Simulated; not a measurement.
**AlN (F-43m): O_N, q = 0**

Aim: the structure, spin and electronic states of O_N in AlN (F-43m) with charge 0. The model is a cell of 54 host atoms with 1 N taken out and 1 O put in.

Program: an electronic-structure code. Level of theory: plane-wave PAW DFT, r2SCAN; relaxation and single points of a defect supercell. Results are calculated unless marked as measured.

### Step 1. The structure

The cell holds 54 atoms: 27 Al, 26 N and 1 O. Its edges and angles: a = 9.269 Å, b = 9.269 Å, c = 9.269 Å, α = 60.0°, β = 60.0°, γ = 60.0°. It derives from AlN (space group F-43m). Nearest the centre at fractional (0.417, 0.417, 0.417): O28 at 0.00 Å, Al29 at 1.89 Å, Al33 at 1.89 Å, Al45 at 1.89 Å, Al27 at 1.89 Å, N44 at 3.09 Å, N34 at 3.09 Å, N32 at 3.09 Å.

As a file:

```xyz
54
Lattice="0.0000 6.5542 6.5542 6.5542 0.0000 6.5542 6.5542 6.5542 0.0000" Properties=species:S:1:pos:R:3 pbc="T T T"
Al    0.0000    0.0000    0.0000
N     1.0924    1.0924    1.0924
Al    2.1847    2.1847    0.0000
N     3.2771    3.2771    1.0924
Al    4.3695    4.3695    0.0000
N     5.4618    5.4618    1.0924
Al    2.1847    0.0000    2.1847
N     3.2771    1.0924    3.2771
Al    4.3695    2.1847    2.1847
N     5.4618    3.2771    3.2771
Al    6.5542    4.3695    2.1847
N     7.6466    5.4618    3.2771
Al    4.3695    0.0000    4.3695
N     5.4618    1.0924    5.4618
Al    6.5542    2.1847    4.3695
N     7.6466    3.2771    5.4618
Al    8.7389    4.3695    4.3695
N     9.8313    5.4618    5.4618
Al    0.0000    2.1847    2.1847
N     1.0924    3.2771    3.2771
Al    2.1847    4.3695    2.1847
N     3.2771    5.4618    3.2771
Al    4.3695    6.5542    2.1847
N     5.4618    7.6466    3.2771
Al    2.1847    2.1847    4.3695
N     3.2771    3.2771    5.4618
Al    4.3695    4.3695    4.3695
O     5.4618    5.4618    5.4618
Al    6.5542    6.5542    4.3695
N     7.6466    7.6466    5.4618
Al    4.3695    2.1847    6.5542
N     5.4618    3.2771    7.6466
Al    6.5542    4.3695    6.5542
N     7.6466    5.4618    7.6466
Al    8.7389    6.5542    6.5542
N     9.8313    7.6466    7.6466
Al    0.0000    4.3695    4.3695
N     1.0924    5.4618    5.4618
Al    2.1847    6.5542    4.3695
N     3.2771    7.6466    5.4618
Al    4.3695    8.7389    4.3695
N     5.4618    9.8313    5.4618
Al    2.1847    4.3695    6.5542
N     3.2771    5.4618    7.6466
Al    4.3695    6.5542    6.5542
N     5.4618    7.6466    7.6466
Al    6.5542    8.7389    6.5542
N     7.6466    9.8313    7.6466
Al    4.3695    4.3695    8.7389
N     5.4618    5.4618    9.8313
Al    6.5542    6.5542    8.7389
N     7.6466    7.6466    9.8313
Al    8.7389    8.7389    8.7389
N     9.8313    9.8313    9.8313
```

Screening for the image-charge correction: ε∞ = 4.64, ε0 = 8.51, computed on the host (DFPT, PBEsol, on the r2SCAN cell), and a cell off the functional's own equilibrium shifts the ionic part.

The cell's shortest repeat is 9.3 Å.

The run is spin-polarised, with the moment locked to 1 μB.

### Step 2. Relaxing the atoms, r2SCAN

Each atom starts 0.05 Å or so off its site in a random direction: a symmetric start keeps its symmetry, and would miss off-centre moves and Jahn–Teller distortions. Forces are taken at one point at (¼, ¼, ¼). The electron count is odd, so at least one spin is unpaired; this run locks the moment at 1 μB.

Input file q0_M1.relax/input.yaml:

```yaml
crystal:
  lattice:
    - [0.0, 2.18472995, 2.18472995]
    - [2.18472995, 0.0, 2.18472995]
    - [2.18472995, 2.18472995, 0.0]
  atoms:
    - { symbol: Al, position: [0.0, 0.0, 0.0] }
    - { symbol: "N", position: [0.25, 0.25, 0.25] }
  supercell: [3, 3, 3]
  defects: [{ substitution: { at: 27, symbol: O } }]
basis:
  ecutwfc: 500
  xc_grid: 2
hamiltonian:
  xc: r2scan
  pseudopotentials: { kind: paw, paw: { folder: soft_1 } }
kpoints:
  mp_grid: { grid: [1, 1, 1], shift: [0.25, 0.25, 0.25] }
magnetization:
  spin_polarized: true
  initial_magnetization: 1
  spin_locking: { lock_magnetization: hard }
scf:
  occupations: { method: fixed }
  max_iter: 80
output:
  forces: true
  charged_corrections: { epsilon: 4.64, static_epsilon: 8.51 }
relax:
  f_tol: 0.02
  max_steps: 80
  random_displacement: { amplitude: 0.05, seed: 6787 }
checkpoint:
  write: "../q0_M1.relax.run"
  compress: false
  write_wavefunctions: true
  write_every: 100000
```

On the command line:

```console
> dft run input.yaml --threads 4 --pin off --max-ram 7536MiB --backend cpu --events-out ev --progress --plain --runs-dir out
```

Numbers of over 12 decimals in the logs are rounded to 6 here.

What it wrote:

```text
[... repeated set-up lines and file paths are left out, and long positions are rounded to six places ...]
Warning: This run holds its total moment fixed (magnetization.spin_locking.lock_magnetization: hard) and mixes its density by anderson or broyden (scf.mixing.algorithm, typed or taken by auto). [...]
Engine: dft, aarch64-unknown-linux-gnu
Pseudopotentials: kind: paw
Pseudopotential: Al, paw, valence charge 3, recommended cutoff 500 eV (meta_gga), soft_1/Al.paw
Pseudopotential: N, paw, valence charge 5, recommended cutoff 500 eV (meta_gga), soft_1/N.paw
Pseudopotential: O, paw, valence charge 6, recommended cutoff 500 eV (meta_gga), soft_1/O.paw
Functional definition: r2SCAN
  parameter k0 = 0.174
  parameter k1 = 0.065
  parameter a1 = 4.9479
  exchange = r2scan_x(k0 = k0, k1 = k1, a1 = a1)
  correlation = r2scan_c
Crystal: 54 atoms, lattice volume = 563.102 Å³
Basis set: ecut = 500 eV, 14331 PW (Γ), exchange–correlation on 144×144×144 points (8 copies of the dense FFT grid, shifted against one another)
Bands: 163, of which v1, the nominal top of the filled ones, is band 109 counted from 1 (108 counted from 0)
Symmetry: 1 space group operations
k-points: 1
Non-local potential: Al, projectors of the file, l = 0: 2, l = 1: 2, l = 2: 1
Non-local potential: N, projectors of the file, l = 0: 2, l = 1: 2, l = 2: 1
Non-local potential: O, projectors of the file, l = 0: 2, l = 1: 2, l = 2: 1
PAW form: soft (Blöchl's): semilocal exchange-correlation on the pseudo side does not see the compensation charge
PAW frozen core: Al, regenerated for the run's functional (the file was generated under x = pbe(κ = 0.804, μ = 0.219515), c = pbe(β = 0.066725))
PAW frozen core: N, regenerated for the run's functional (the file was generated under x = pbe(κ = 0.804, μ = 0.219515), c = pbe(β = 0.066725))
PAW frozen core: O, regenerated for the run's functional (the file was generated under x = pbe(κ = 0.804, μ = 0.219515), c = pbe(β = 0.066725))
PAW one-centre angular grid: Al, 302 points (default); XC on 160 Gauss nodes
PAW one-centre angular grid: N, 302 points (default); XC on 160 Gauss nodes
PAW one-centre angular grid: O, 302 points (default); XC on 160 Gauss nodes
Initial density: superposition of atomic densities (chi_scale 0.1, normalization cell, long waves kept (reshape's long-wave potential 0.17 eV rms))
Starting moments: Σ|m| = 1 μB on 54 of 54 sites
Initial wavefunctions: pseudopotential atomic-orbital guess
Functional: x = r2scan, c = r2scan; τ floored in thin density (d = 2e-4 eV/Å³)
SCF iter   1: F=—  HF=-25276.357550 eV  |F-HF|=—  |Δ(HF+E_count)|=         —  Δρ=6.89e-2 (↑6.86e-2 ↓6.89e-2)  dr2=1.37e2  dr2_τ=3.75e0  dr2_m=3.18e-3  M=1.000 μB ∫|m|=1.001 μB  β_m=1.20  ethr=3.10e-3  ⟨swp⟩=5.0  Hψ=1066  notcnv=0  defer=102
preconditioner: auto → Resta (q_TF=auto, 2.327 Å⁻¹)  ε∞=3.2  [insulator: Δε(μ)=0.775 eV  Ē_g=15.391 eV  n_scr=112 (ndim 8)  ℏωp=23.1 eV  f_vac=0.000  ε∞_Penn≈3.2]
spin=Collinear: Resta preconditioning applied to the charge; magnetization (m = ρ↑ − ρ↓) channel mixes plain (no charge-response kernel on spin).
SCF iter   2: F=—  HF=-25249.090147 eV  |F-HF|=—  |Δ(HF+E_count)|=    2.73e1  Δρ=3.52e-2 (↑3.52e-2 ↓3.52e-2)  dr2=3.67e1  dr2_τ=3.00e-1  dr2_m=2.18e-3  M=1.000 μB ∫|m|=1.058 μB  β_m=1.20  ethr=3.10e-3  ⟨swp⟩=3.0  Hψ=577  notcnv=0  defer=102  κ⁻¹=1.0e0(r=1)
SCF iter   3: F=—  HF=-25244.644080 eV  |F-HF|=—  |Δ(HF+E_count)|=    4.45e0  Δρ=1.82e-2 (↑1.82e-2 ↓1.78e-2)  dr2=4.51e0  dr2_τ=4.89e-2  dr2_m=3.26e-3  M=1.000 μB ∫|m|=1.103 μB  β_m=1.20  ethr=3.10e-3  ⟨swp⟩=3.0  Hψ=515  notcnv=0  defer=104  κ⁻¹=5.9e-2(r=2)
SCF iter   4: F=—  HF=-25245.106510 eV  |F-HF|=—  |Δ(HF+E_count)|=   4.62e-1  Δρ=1.21e-2 (↑1.21e-2 ↓1.20e-2)  dr2=1.75e0  dr2_τ=2.35e-2  dr2_m=9.21e-4  M=1.000 μB ∫|m|=1.114 μB  β_m=1.20  ethr=2.08e-3  ⟨swp⟩=2.0  Hψ=348  notcnv=0  defer=104  κ⁻¹=6.1e-3(r=3)
SCF iter   5: F=—  HF=-25245.224133 eV  |F-HF|=—  |Δ(HF+E_count)|=   1.18e-1  Δρ=2.23e-3 (↑1.64e-3 ↓2.23e-3)  dr2=7.89e-2  dr2_τ=1.58e-3  dr2_m=1.60e-3  M=1.000 μB ∫|m|=1.121 μB  β_m=1.20  ethr=8.05e-4  ⟨swp⟩=2.5  Hψ=429  notcnv=0  defer=104  κ⁻¹=2.8e-4(r=4)
SCF iter   6: F=—  HF=-25245.244308 eV  |F-HF|=—  |Δ(HF+E_count)|=   2.02e-2  Δρ=8.72e-4 (↑8.72e-4 ↓8.47e-4)  dr2=1.51e-2  dr2_τ=1.75e-4  dr2_m=4.50e-4  M=1.000 μB ∫|m|=1.094 μB  β_m=1.20  ethr=3.64e-5  ⟨swp⟩=2.5  Hψ=514  notcnv=0  defer=104  κ⁻¹=6.9e-5(r=5)
SCF iter   7: F=—  HF=-25245.246267 eV  |F-HF|=—  |Δ(HF+E_count)|=   1.96e-3  Δρ=6.60e-4 (↑6.60e-4 ↓6.27e-4)  dr2=8.04e-3  dr2_τ=8.18e-5  dr2_m=6.67e-5  M=1.000 μB ∫|m|=1.096 μB  β_m=1.20  ethr=6.94e-6  ⟨swp⟩=2.5  Hψ=479  notcnv=0  defer=105  κ⁻¹=1.7e-5(r=6)
SCF iter   8: F=—  HF=-25245.246292 eV  |F-HF|=—  |Δ(HF+E_count)|=   2.44e-5  Δρ=3.12e-4 (↑3.11e-4 ↓3.12e-4)  dr2=1.50e-3  dr2_τ=2.02e-5  dr2_m=3.08e-5  M=1.000 μB ∫|m|=1.094 μB  β_m=1.20  ethr=3.70e-6  ⟨swp⟩=2.5  Hψ=399  notcnv=0  defer=105  κ⁻¹=7.7e-6(r=7)
SCF iter   9: F=—  HF=-25245.246960 eV  |F-HF|=—  |Δ(HF+E_count)|=   6.69e-4  Δρ=1.55e-4 (↑1.55e-4 ↓1.30e-4)  dr2=4.34e-4  dr2_τ=3.42e-6  dr2_m=2.11e-5  M=1.000 μB ∫|m|=1.093 μB  β_m=1.20  ethr=6.93e-7  ⟨swp⟩=2.5  Hψ=476  notcnv=0  defer=105  κ⁻¹=2.3e-6(r=8)
SCF iter  10: F=—  HF=-25245.247097 eV  |F-HF|=—  |Δ(HF+E_count)|=   1.37e-4  Δρ=1.02e-4 (↑1.02e-4 ↓8.46e-5)  dr2=2.23e-4  dr2_τ=1.14e-6  dr2_m=8.15e-6  M=1.000 μB ∫|m|=1.094 μB  β_m=1.20  ethr=2.00e-7  ⟨swp⟩=2.0  Hψ=353  notcnv=0  defer=105  κ⁻¹=1.4e-6(r=8)
SCF iter  11: F=—  HF=-25245.247145 eV  |F-HF|=—  |Δ(HF+E_count)|=   4.76e-5  Δρ=3.01e-5 (↑2.90e-5 ↓3.01e-5)  dr2=1.80e-5  dr2_τ=2.23e-7  dr2_m=3.22e-7  M=1.000 μB ∫|m|=1.094 μB  β_m=1.20  ethr=1.03e-7  ⟨swp⟩=2.0  Hψ=420  notcnv=0  defer=105  κ⁻¹=2.9e-6(r=8)
SCF iter  12: F=—  HF=-25245.247148 eV  |F-HF|=—  |Δ(HF+E_count)|=   3.02e-6  Δρ=1.73e-5 (↑1.73e-5 ↓1.67e-5)  dr2=5.08e-6  dr2_τ=7.32e-8  dr2_m=4.07e-8  M=1.000 μB ∫|m|=1.094 μB  β_m=1.20  ethr=4.61e-9  ⟨swp⟩=3.5  Hψ=769  notcnv=0  κ⁻¹=1.5e-6(r=8)
SCF iter  13: F=—  HF=-25245.247147 eV  |F-HF|=—  |Δ(HF+E_count)|=   5.88e-7  Δρ=8.33e-6 (↑8.33e-6 ↓8.03e-6)  dr2=7.81e-7  dr2_τ=1.94e-8  dr2_m=2.43e-8  M=1.000 μB ∫|m|=1.094 μB  β_m=1.20  ethr=2.34e-9  ⟨swp⟩=3.5  Hψ=715  notcnv=0  κ⁻¹=5.8e-6(r=8)
SCF iter  14: F=-25245.247148 eV  HF=-25245.247148 eV  |F-HF|=1.76e-8  |Δ(HF+E_count)|=   1.09e-7  Δρ=4.06e-6 (↑4.05e-6 ↓4.06e-6)  dr2=1.65e-7  dr2_τ=4.15e-9  dr2_m=3.41e-9  M=1.000 μB ∫|m|=1.094 μB  ethr=3.60e-10  ⟨swp⟩=2.5  Hψ=552  notcnv=0
SCF 1 converged in 14 iterations: F = -25245.247148 eV  dr2 = 1.65e-7
[...]
relax step   3: F+E_penalty+E_count = -25246.57847333 eV  Δ(F+E_penalty+E_count) = -2.647e-1 eV  max|allowed force component| = 8.440e-1 eV/Å  Δτ_max = 0.1500 Å  (8 SCF iters, dr2 threshold 7.82e-5 eV, accepted)
relax step   4: F+E_penalty+E_count = -25246.81761708 eV  Δ(F+E_penalty+E_count) = -2.391e-1 eV  max|allowed force component| = 3.099e-1 eV/Å  Δτ_max = 0.1124 Å  (8 SCF iters, dr2 threshold 1.00e-4 eV, accepted)
relax step   5: F+E_penalty+E_count = -25246.83412670 eV  Δ(F+E_penalty+E_count) = -1.651e-2 eV  max|allowed force component| = 1.545e-1 eV/Å  Δτ_max = 0.0131 Å  (7 SCF iters, dr2 threshold 1.30e-5 eV, accepted)
relax step   6: F+E_penalty+E_count = -25246.83607520 eV  Δ(F+E_penalty+E_count) = -1.949e-3 eV  max|allowed force component| = 5.441e-2 eV/Å  Δτ_max = 0.0079 Å  (6 SCF iters, dr2 threshold 3.22e-6 eV, accepted)
SCF iter   1: F=—  HF=-25246.836680 eV  |F-HF|=—  |Δ(HF+E_count)|=         —  Δρ=6.48e-5 (↑6.48e-5 ↓6.13e-5)  dr2=8.69e-5  dr2_τ=1.33e-4  dr2_m=1.18e-6  M=1.000 μB ∫|m|=1.099 μB  β_m=1.20  ethr=3.47e-7  ⟨swp⟩=4.5  Hψ=648  notcnv=0  defer=105
SCF iter   2: F=—  HF=-25246.836453 eV  |F-HF|=—  |Δ(HF+E_count)|=   2.27e-4  Δρ=4.43e-5 (↑4.38e-5 ↓4.43e-5)  dr2=4.38e-5  dr2_τ=2.65e-7  dr2_m=2.36e-8  M=1.000 μB ∫|m|=1.099 μB  β_m=1.20  ethr=4.00e-8  ⟨swp⟩=2.0  Hψ=519  notcnv=0  defer=101  κ⁻¹=1.0e0(r=1)
SCF iter   3: F=—  HF=-25246.836446 eV  |F-HF|=—  |Δ(HF+E_count)|=   7.02e-6  Δρ=2.25e-5 (↑2.25e-5 ↓2.21e-5)  dr2=1.03e-5  dr2_τ=9.06e-8  dr2_m=1.67e-8  M=1.000 μB ∫|m|=1.099 μB  β_m=1.20  ethr=2.02e-8  ⟨swp⟩=2.0  Hψ=402  notcnv=0  defer=101  κ⁻¹=8.8e-2(r=2)
SCF iter   4: F=—  HF=-25246.836445 eV  |F-HF|=—  |Δ(HF+E_count)|=   6.09e-7  Δρ=8.70e-6 (↑8.60e-6 ↓8.70e-6)  dr2=1.28e-6  dr2_τ=1.61e-8  dr2_m=1.90e-9  M=1.000 μB ∫|m|=1.099 μB  β_m=1.20  ethr=4.74e-9  ⟨swp⟩=2.0  Hψ=436  notcnv=0  defer=101  κ⁻¹=2.9e-3(r=3)
SCF iter   5: F=—  HF=-25246.836445 eV  |F-HF|=—  |Δ(HF+E_count)|=   1.28e-7  Δρ=3.55e-6 (↑3.47e-6 ↓3.55e-6)  dr2=2.08e-7  dr2_τ=2.17e-9  dr2_m=1.11e-9  M=1.000 μB ∫|m|=1.099 μB  β_m=1.20  ethr=5.90e-10  ⟨swp⟩=2.0  Hψ=435  notcnv=0  defer=101  κ⁻¹=4.5e-4(r=4)
SCF iter   6: F=—  HF=-25246.836445 eV  |F-HF|=—  |Δ(HF+E_count)|=   2.60e-8  Δρ=1.67e-6 (↑1.64e-6 ↓1.67e-6)  dr2=4.75e-8  dr2_τ=4.61e-10  dr2_m=3.55e-10  M=1.000 μB ∫|m|=1.099 μB  β_m=1.20  ethr=4.61e-11  ⟨swp⟩=3.5  Hψ=769  notcnv=0  κ⁻¹=1.8e-4(r=5)
SCF iter   7: F=-25246.836445 eV  HF=-25246.836445 eV  |F-HF|=1.56e-9  |Δ(HF+E_count)|=   1.02e-8  Δρ=5.21e-7 (↑4.96e-7 ↓5.21e-7)  dr2=4.32e-9  dr2_τ=6.28e-11  dr2_m=9.39e-11  M=1.000 μB ∫|m|=1.099 μB  ethr=2.19e-11  ⟨swp⟩=3.0  Hψ=698  notcnv=0
SCF 7 converged in 7 iterations: F = -25246.836445 eV  dr2 = 4.32e-9
relax step   7: F+E_penalty+E_count = -25246.83644527 eV  Δ(F+E_penalty+E_count) = -3.701e-4 eV  max|allowed force component| = 1.311e-2 eV/Å  Δτ_max = 0.0032 Å  (7 SCF iters, accepted)
NSCF: frozen V_eff on 1 k-points
the band table was solved once a step of the walk had ended and its energy, with any forces and stress, was formed, with the checks that follow a solve (1920 applications of the Hamiltonian). They found nothing against the state; [...]
iter 1 solved again at ethr=2.00e-12 eV; its pass at ethr=3.10e-3 eV (dr2=4.34e-9 eV) is discarded
SCF iter   1: F=—  HF=-25246.836445 eV  |F-HF|=—  |Δ(HF+E_count)|=         —  Δρ=5.21e-7 (↑4.96e-7 ↓5.21e-7)  dr2=4.33e-9  dr2_τ=6.28e-11  dr2_m=9.38e-11  M=1.000 μB ∫|m|=1.099 μB  β_m=1.20  ethr=2.00e-12  ⟨swp⟩=1.5  Hψ=1013  notcnv=0
SCF iter   2: F=-25246.836445 eV  HF=-25246.836445 eV  |F-HF|=8.73e-10  |Δ(HF+E_count)|=   1.23e-9  Δρ=3.70e-7 (↑3.69e-7 ↓3.70e-7)  dr2=2.40e-9  dr2_τ=2.85e-11  dr2_m=3.56e-12  M=1.000 μB ∫|m|=1.099 μB  ethr=1.99e-12  ⟨swp⟩=2.5  Hψ=532  notcnv=0
SCF 8 converged in 2 iterations: F = -25246.836445 eV  dr2 = 2.40e-9
NSCF: frozen V_eff on 1 k-points
the band table was solved once a step of the walk had ended and its energy, with any forces and stress, was formed, with the checks that follow a solve (1273 applications of the Hamiltonian). They found nothing against the state; [...]
SCF converged after 2 iterations
Stability not checked: this state was not tested for a lower state beside it, because the mixer in use, unlike msr1, does not test its closes by its own steps (another_mixer; see scf.mixing.algorithm and scf.lower_state_search)
Magnetization: 1.0000 μB (109.0000 up, 108.0000 down)
Absolute magnetization: 1.1020 μB (∫|ρ↑−ρ↓|, with the PAW one-centre terms)
Spin contamination: 0.0040 ħ² per cell (⟨S²⟩ above its minimum at these occupations)
Per-site moments (μB) at R_I (Å): [(0.00164246, 0.771017), (-0.000354077, 0.779246), (0.000206278, 0.779246), [... 51 left out ...]
Free energy (F): -25246.836445 eV
Harris-Foulkes:  -25246.836445 eV  (|F-HF|=8.73e-10)
Internal energy: -25246.836445 eV  (E = F + TS)
E sigma→0 (E₀):  -25246.836445 eV
Fermi energy:    10.568523 (↑ 10.568523, ↓ 6.741098) eV
--- Per-component energies (eV) ---
  E_band       = 302.405940
  E_kinetic    = 4308.327083
  E_local      = -5862.166988  (includes V_loc(G=0)·N_el)
  E_nonlocal   = 1192.352166
  E_hartree    = 2191.365372
  E_xc         = -2611.926193
  E_vxc        = -3201.774294  (∫ρ·V_xc dr)
  E_paw        = -16369.838320  (= ΣΔE_a)
  E_vpaw       = -688.709302  (= ΣTr[D̂ρ^β])
  E_aug_tail   = 0.000097  (compensation charges beyond the density's cutoff)
  E_vtau       = 171.646517  (kinetic-family band-sum trace: ∫τ·v_τ [+ j·A + Jᵃ·Aᵃ] dr)
  E_ewald      = -8092.526117
  E_core_change = -2.423545  (= ΣΔE_core)
  E_smearing   = -0.000000  (= −TS)
  E_closure    = 0.000000  (closes the sum)
  Σ components = -25246.836445   (vs F -25246.836445, Δ=0.00e0)
--- Forces (eV/Å), atoms counted from 1 ---
  atom   1  Al     0.00262831     0.00054051    -0.00245296
  atom   2  N     -0.00195662     0.00312963     0.00264799
  [... 13 atoms left out ...]
  atom  16  N     -0.00038174     0.00125197    -0.00066876
  [... 10 atoms left out ...]
  atom  27  Al    -0.00499602    -0.00424584    -0.00392559
  atom  28  O      0.00352940     0.00224087     0.01291617
  atom  29  Al     0.00051070     0.00101559     0.00094727
  atom  30  N      0.00197286     0.00267253    -0.00140589
  [... 1 atom left out ...]
  atom  32  N     -0.00027386    -0.00412466     0.00278434
  atom  33  Al    -0.00552285     0.00596730    -0.00720505
  atom  34  N      0.00276577    -0.00285990     0.00448065
  [... 10 atoms left out ...]
  atom  45  Al     0.00378789    -0.00810296    -0.00951176
  atom  46  N     -0.00170983     0.00574750     0.00750836
  [... 8 atoms left out ...]
  max |Σ_I F_I| component: 1.02e-2 eV/Å
--- Band table (eV) ---
  k-point 0 ↑: bands = ["-13.2785", "-8.8344", "-8.1310", "-7.7966", [... 155 left out ...] "17.8668", "18.5135", "18.6580", "18.7327"]
  k-point 0 ↓: bands = ["-13.1917", "-8.8172", "-8.1126", "-7.7798", [... 155 left out ...] "17.8879", "18.5724", "18.7459", "18.7953"]
--- Relaxed structure (7 steps of the walk, 7 accepted, 0 SCFs on fresh bases) ---
  F+E_penalty+E_count = -25246.83644527 eV   max|allowed force component| = 1.311e-2 eV/Å
  atoms:
    - { symbol: Al, position: [0.000701, -0.000371, -0.001171] }
    - { symbol: N, position: [0.084420, 0.083378, 0.083110] }
    [... 13 atoms left out ...]
    - { symbol: N, position: [0.086010, 0.747950, 0.416554] }
    [... 10 atoms left out ...]
    - { symbol: Al, position: [0.326643, 0.325615, 0.345317] }
    - { symbol: O, position: [0.426329, 0.425314, 0.407212] }
    - { symbol: Al, position: [0.326336, 0.325310, 0.668507] }
    - { symbol: N, position: [0.415755, 0.414742, 0.746435] }
    [... 1 atom left out ...]
    - { symbol: N, position: [0.418132, 0.748650, 0.083824] }
    - { symbol: Al, position: [0.333374, 0.675157, 0.328906] }
    - { symbol: N, position: [0.417903, 0.748661, 0.416729] }
    [... 10 atoms left out ...]
    - { symbol: Al, position: [0.676176, 0.332333, 0.328931] }
    - { symbol: N, position: [0.749672, 0.416849, 0.416742] }
    [... 8 atoms left out ...]
```

Wall time 2.3 min (4 threads of Arm Neoverse V1, shared host); peak memory 1.8 GiB.

Relaxation path:

```csv
step,energy less that of the first step (eV),largest force component (eV/Å)
1,0.0000,1.6381
2,-1.0666,1.1186
3,-1.3313,0.8440
4,-1.5705,0.3099
5,-1.5870,0.1545
6,-1.5889,0.0544
7,-1.5893,0.0131
```

The atoms that moved most (Å, from the sites as typed, ahead of the random displacement, the mean shift of all atoms taken out):

```csv
atom,dx,dy,dz,length
Al29,-0.037,-0.037,-0.104,0.116
O28,-0.002,-0.002,0.114,0.114
Al27,0.032,0.032,-0.100,0.110
Al33,0.030,-0.032,0.050,0.067
Al23,0.036,-0.039,0.041,0.067
Al45,-0.032,0.030,0.050,0.067
Al11,-0.038,0.036,0.040,0.066
N12,0.055,-0.009,-0.004,0.056
```

The largest force component ends at 0.0131 eV/Å, within the tolerance of 0.02 eV/Å. The energy fell by 1.59 eV, counted from the randomly displaced start.

Neighbours of O28 at the end:

```csv
atom,distance (Å)
Al33,1.892
Al45,1.892
Al27,1.988
Al29,1.988
N44,2.998
N32,2.998
N46,3.003
N34,3.003
N26,3.044
N30,3.049
```

(Part 1 of 2 ends here.)

[Logs are printed without paths, hosts, clocks, repeated set-up lines and the standing remarks that a program may print on its own settings, such as how far it seeks lower states.]

[Hosts, paths, dates, database ids (printed as entryN), source tags and the programs' standing remarks are cut or masked in the printed files.]

[A defect's name tells the site on which it was built; relaxed atoms can leave that site.]

[For some hosts the program warned that the k-mesh of the response run may be too coarse for force constants and the static dielectric constant; such warnings are not shown here.]
